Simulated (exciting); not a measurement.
Consider CaCl2 (Hydrophilite), space group Pnnm.

```xyz
6
Lattice="6.2400 0.0000 0.0000 0.0000 6.4300 0.0000 0.0000 0.0000 4.2000" Properties=species:S:1:pos:R:3 pbc="T T T"
Ca    3.1200    3.2150    2.1000
Ca    0.0000    0.0000    0.0000
Cl    1.4040    5.3047    2.1000
Cl    4.8360    1.1252    2.1000
Cl    4.5240    4.3403    0.0000
Cl    1.7160    2.0897    0.0000
```

Absorber: atom 3, with nearest neighbours 1 Ca at 2.70 Å and 2 Ca at 2.77 Å (site symmetry m). Method: exciting, all-electron LAPW+lo, LDA, exchange and screened direct term (singlet BSE), 2×2×3 shifted k points, 65 conduction bands, |G+q| up to 3 bohr⁻¹ (2.5 in the exchange term), full RPA screening with nempty = 105, Lorentzian half width 0.45 eV.

The database entry behind the starting cell differs from later determinations by our own check (axes up to 0.7 % off later determinations), so it need not match the best structure at ambient conditions.

Q: What does the Cl L₂,₃ spectrum look like, and is there a bound core exciton?

Bound core exciton? Yes on this mesh: the first bright state (over 5 % of the brightest) lies at -1.53 eV from the Kohn–Sham onset and at -1.87 eV from the lowest bare transition of its own mesh. Maxima (height): -1.3 eV (0.44), 0.4 eV (0.43), 2.1 eV (0.48), 3.7 eV (0.79), 8.0 eV (1.00), 11.8 eV (0.62) and 13.3 eV (0.60).

Energy from the Kohn–Sham onset, core level to the lowest empty state found on the meshes used; Im ε in relative units:

| E (eV) | Im ε |
| --- | --- |
| -4.5 | 0.02 |
| -4.0 | 0.03 |
| -3.5 | 0.04 |
| -3.0 | 0.05 |
| -2.5 | 0.08 |
| -2.0 | 0.16 |
| -1.5 | 0.38 |
| -1.0 | 0.38 |
| -0.5 | 0.28 |
| 0.0 | 0.35 |
| 0.5 | 0.42 |
| 1.0 | 0.35 |
| 1.5 | 0.39 |
| 2.0 | 0.48 |
| 2.5 | 0.47 |
| 3.0 | 0.57 |
| 3.5 | 0.76 |
| 4.0 | 0.76 |
| 4.5 | 0.69 |
| 5.0 | 0.73 |
| 5.5 | 0.78 |
| 6.0 | 0.82 |
| 6.5 | 0.83 |
| 7.0 | 0.88 |
| 7.5 | 0.92 |
| 8.0 | 1.00 |
| 8.5 | 0.91 |
| 9.0 | 0.83 |
| 9.5 | 0.82 |
| 10.0 | 0.74 |
| 10.5 | 0.64 |
| 11.0 | 0.57 |
| 11.5 | 0.60 |
| 12.0 | 0.61 |
| 12.5 | 0.58 |
| 13.0 | 0.58 |
| 13.5 | 0.59 |
| 14.0 | 0.56 |
| 14.5 | 0.53 |
| 15.0 | 0.49 |
| 15.5 | 0.44 |
| 16.0 | 0.44 |
| 16.5 | 0.44 |
| 17.0 | 0.44 |
| 17.5 | 0.43 |
| 18.0 | 0.42 |

A mesh of 12 points doesn't converge binding energies, and fine structure above the first lines is partly noise of the mesh. Exchange and the short-range direct term aren't converged in the kernel cutoff. The zero comes from the unshifted 3×2×4 ground-state mesh; it is exact only where the band minimum lies on that mesh. The conduction states carry no spin here, so the exchange coupling to the spinor core hole is only partly held. The structure is a published determination, not relaxed.

Measured cost of this study's runs, whether or not they are used above (exciting, LDA, LAPW, CaCl2, 6 atoms), all on 2 MPI ranks of Arm Neoverse V2, shared host:

| run | k-mesh | empty bands | runs | wall time |
| --- | --- | --- | --- | --- |
| SCF | 3×2×4 | – | 2 | 57 to 58 s each |
| core-level BSE | 2×2×3 | 65 | 1 | 40 min |

Each time is that of one step. Some steps read the files of earlier runs, which need not all be listed here.

[Banner, clock and machine lines of the logs are left out without a mark of their own.]

[Logs are printed without paths, hosts, clocks, repeated set-up lines and the standing remarks that a program may print on its own settings, such as how far it seeks lower states.]

[Hosts, paths, dates, database ids (printed as entryN), source tags and the programs' standing remarks are cut or masked in the printed files.]
